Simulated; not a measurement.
# CaSe: what the settings do to the optical spectrum

Settings are changed, step by step, from a base run on CaSe. The cell comes from an older database entry, whose edges can differ from later determinations, mostly by under a per cent.

Calculated with an electronic-structure code; DFT, PBE, plane-wave PAW, default files, scalar-relativistic, independent-particle optical response without local fields.

The database entry behind the starting cell differs from later determinations by our own check (0.1 to 0.3 % short, probably kX units), so it need not match the best structure at ambient conditions.

### Step 1. The structure

It takes space group Fm-3m (No. 225, cubic). Conventional cell: a = 5.912 Å, b = 5.912 Å, c = 5.912 Å, α = 90.00°, β = 90.00°, γ = 90.00°. Nearest to Se lie 6 Ca at 2.96 Å. Ca has 6 Se at 2.96 Å nearest. Farther neighbours and most contacts between anions are not listed.

### Step 2. Spectrum

The spectrum is a sum over vertical transitions between filled and empty bands at the fixed density, so many empty bands are needed.

File input.yaml:

```yaml
crystal:
  lattice:
    - [0.0, 2.956, 2.956]
    - [2.956, 0.0, 2.956]
    - [2.956, 2.956, 0.0]
  atoms:
    - { symbol: Se, position: [0.5, 0.5, 0.5] }
    - { symbol: Ca, position: [0.0, 0.0, 0.0] }
kpoints:
  mp_grid: { grid: [7, 7, 7] }
scf:
  occupations: { method: fixed }
hamiltonian:
  xc: pbe
  pseudopotentials: { kind: paw }
output:
  optics:
    e_range: [0, 20]
    de: 0.05
    sigma: 0.15
    nscf_kmesh: { grid: [8, 8, 8] }
    bands: { spectra_wanted_up_to: 20 }
```

Launch:

```sh
$ dft run input.yaml --threads 4 --pin off --max-ram 8192MiB --backend cpu --events-out ev --progress --plain --runs-dir out
```

Numbers of over 12 decimals in the logs are rounded to 6 here.

What it wrote:

```text
[...]
Crystal: 2 atoms, lattice volume = 51.659 Å³
Basis set: ecut = 420 eV, 965 PW (Γ)
Bands: 17, of which v1, the nominal top of the filled ones, is band 13 counted from 1 (12 counted from 0)
[...]
Space group: Fm-3m (ITA 225), of the structure as read, at distance tolerance 3.7e-5 Å
k-points: 20 of 343
[...]
preconditioner: auto → none  [insulator: Δε(μ)=2.082 eV  Ē_g=8.905 eV  n_scr=14 (ndim 8)  ℏωp=14.6 eV  f_vac=0.000  ε∞_Penn≈3.7]
[...]
SCF 1 converged in 9 iterations: F = -7289.998495 eV  dr2 = 9.12e-13
[...]
SCF converged after 9 iterations
Free energy (F): -7289.998495 eV
[...]
Fermi energy:    7.096024 eV
[...]
(head of the table of spectra)
# eps_inf(xx yy zz) = 6.143392 6.143392 6.143392
# eps_inf_bands = all
# eps_inf_summed_bands(xx yy zz) = 6.121292 6.121292 6.121292
# eps_inf_completed(xx yy zz) = 6.143392 6.143392 6.143392
# k_sum = mesh_cells
# eps2_relative_error = 0.0013
# eps_inf_relative_error = 0.0038
# f_sum_n_eff(xx yy zz) = 13.542141 13.542141 13.542141 of n_electrons = 26.000000
# f_sum_n_eff_momentum_only(xx yy zz) = 12.430077 12.430077 12.430077
# n_bands = 40
# n_bands_set_by = photon_energy
# valid_up_to_ev = 27.416631
# evaluated_top_ev = 79.900000
# all_electron_strengths = true
# band_completion = completed
# lanczos_steps = 5
# wanted_up_to_ev = 20.000000
# change_inside_cells = 0.0001 (estimated)
```

It took 2.4 s on 4 threads of AMD EPYC 9R45 (Zen 5), shared host; peak memory 0.73 GiB.

Read-outs, printed or worked out from the files:

```
electronic dielectric constant ε∞, mean over x, y and z (by symmetry where fewer were run)                                                          : 6.143
absorption onset, first axis (α over 10⁴ cm⁻¹, or the direct gap if that lies higher)                                                               : 2.964 eV
main peak of Im epsilon, first axis                                                                                                                 : 5.658 eV
centre of weight of the strongest loss peak in the window                                                                                           : 15.46 eV
photocurrent from vertical transitions in a film 500 nm thick on a perfect mirror (two passes), AM1.5G, no front reflection, all carriers collected : 2.063 mA/cm²
least direct gap on the mesh                                                                                                                        : 2.964 eV
bands summed                                                                                                                                        : 40
spectra valid up to                                                                                                                                 : 27.42 eV
program's estimate of the k-sum error in Im epsilon                                                                                                 : 0.13 %
electrons in the f-sum                                                                                                                              : 13.54
```

Im ε, any direction against photon energy; read off at these points:

photon energy (eV), Im ε, any direction and a bar:
```
      2.0       0.00 
      3.0       1.21 ####
      4.0       7.28 ########################
      5.0       8.09 ###########################
      5.6       9.13 ##############################
      6.0       8.15 ###########################
      7.0       7.45 ########################
      8.0       3.29 ###########
      9.0       1.49 #####
     10.0       1.69 ######
     11.0       2.10 #######
     11.4       2.49 ########
     12.0       1.04 ###
     13.0       0.74 ##
     14.0       0.74 ##
     15.0       0.49 ##
     16.0       0.37 #
     17.0       0.54 ##
     18.0       0.30 #
     19.0       0.16 #
     20.0       0.11
```

### Step 3. Spin-orbit coupling

Does spin-orbit coupling matter here? It needs spinor wave functions, so it costs several times more.

This step: DFT, PBE, plane-wave PAW, default files, with spin-orbit coupling, independent-particle optical response without local fields.

input.yaml: that of step 2 with these lines changed.

```diff
@@ -14,3 +14,6 @@
   xc: pbe
-  pseudopotentials: { kind: paw }
+  pseudopotentials: { kind: paw_fr }
+magnetization:
+  noncollinear: true
+  spin_orbit: true
 output:
```

What it wrote:

```text
[...]
Crystal: 2 atoms, lattice volume = 51.659 Å³
Basis set: ecut = 420 eV, 965 PW (Γ)
Bands: 34, of which v1, the nominal top of the filled ones, is band 26 counted from 1 (25 counted from 0)
[...]
k-points: 20 of 343
[...]
SCF 1 converged in 10 iterations: F = -7290.198899 eV  dr2 = 1.28e-12
[...]
SCF converged after 10 iterations
Magnetization: |M| = 0.0000 μB,  M = (+0.0000, +0.0000, +0.0000) μB
[...]
Free energy (F): -7290.198899 eV
[...]
Fermi energy:    7.230252 eV
[...]
(head of the table of spectra)
# eps_inf(xx yy zz) = 6.152421 6.152421 6.152421
# eps_inf_bands = all
# eps_inf_summed_bands(xx yy zz) = 6.129923 6.129923 6.129923
# eps_inf_completed(xx yy zz) = 6.152421 6.152421 6.152421
# k_sum = mesh_cells
# eps2_relative_error = 0.0011
# eps_inf_relative_error = 0.0037
# f_sum_n_eff(xx yy zz) = 13.495121 13.495121 13.495121 of n_electrons = 26.000000
# f_sum_n_eff_momentum_only(xx yy zz) = 12.410873 12.410873 12.410873
# n_bands = 78
# n_bands_set_by = photon_energy
# valid_up_to_ev = 27.270904
# evaluated_top_ev = 79.200000
# all_electron_strengths = true
# band_completion = completed
# lanczos_steps = 6
# wanted_up_to_ev = 20.000000
# change_inside_cells = 0.0002 (estimated)
```

Wall time 14 s (4 threads); peak memory 1.3 GiB; 52 s of CPU time.

Read-outs, printed or worked out from the files:

```
electronic dielectric constant ε∞, mean over x, y and z (by symmetry where fewer were run)                                                          : 6.152
absorption onset, first axis (α over 10⁴ cm⁻¹, or the direct gap if that lies higher)                                                               : 2.849 eV
main peak of Im epsilon, first axis                                                                                                                 : 5.615 eV
centre of weight of the strongest loss peak in the window                                                                                           : 15.47 eV
photocurrent from vertical transitions in a film 500 nm thick on a perfect mirror (two passes), AM1.5G, no front reflection, all carriers collected : 2.717 mA/cm²
least direct gap on the mesh                                                                                                                        : 2.849 eV
bands summed                                                                                                                                        : 78
spectra valid up to                                                                                                                                 : 27.27 eV
program's estimate of the k-sum error in Im epsilon                                                                                                 : 0.11 %
electrons in the f-sum                                                                                                                              : 13.50
```

The runs together. Table of Im ε by photon energy; read off at these points:

```csv
photon energy (eV),base run,spin-orbit coupling
2.0,0,0
3.0,1.21,1.40
4.0,7.28,7.12
5.0,8.09,8.07
5.6,9.13,9.07
6.0,8.15,8.22
7.0,7.45,7.27
8.0,3.29,3.26
9.0,1.49,1.53
10.0,1.69,1.72
11.0,2.10,2.12
11.4,2.49,2.38
12.0,1.04,1.08
13.0,0.740,0.756
14.0,0.742,0.739
15.0,0.492,0.491
16.0,0.370,0.370
17.0,0.536,0.543
18.0,0.300,0.303
19.0,0.156,0.158
20.0,0.113,0.115
```

ε∞ hardly moves (6.143 to 6.152), the least direct gap goes from 2.96 to 2.85 eV, the onset goes from 2.96 to 2.85 eV and the main peak goes from 5.66 to 5.61 eV, at 5.6 times the base run's time.

### Step 4. Results

```yaml
electronic_dielectric_constant_eps_infinity_mean_over_x_y_and_z_by_symmetry_where_fewer_were_run_independent_particles: 6.14
absorption_onset_first_axis_alpha_over_1e4_cm_minus1_or_the_direct_gap_if_that_lies_higher: 2.96 eV
main_peak_of_im_epsilon_first_axis: 5.66 eV
centre_of_weight_of_the_strongest_loss_peak_in_the_window_first_axis: 15.5 eV
photocurrent_from_vertical_transitions_in_a_film_500_nm_thick_on_a_perfect_mirror_two_passes_am1p5g_no_front_reflection_all_carriers_collected: 2.06 mA/cm²
```

**Reading.** ε∞ changes by under 1 % in “spin-orbit coupling”. Lines 0.15 eV wide carry a tail of absorption under the direct gap, past the threshold already at 2.85 eV. Excitons and phonon-assisted transitions are missing, and so are local fields; PBE gaps are as a rule too small, which pulls the onset down and ε∞ up. In the base run ε includes the program's bounded estimate of what the bands above those summed add.

[Logs are printed without paths, hosts, clocks, repeated set-up lines and the standing remarks that a program may print on its own settings, such as how far it seeks lower states.]

[Hosts, paths, dates, database ids (printed as entryN), source tags and the programs' standing remarks are cut or masked in the printed files.]
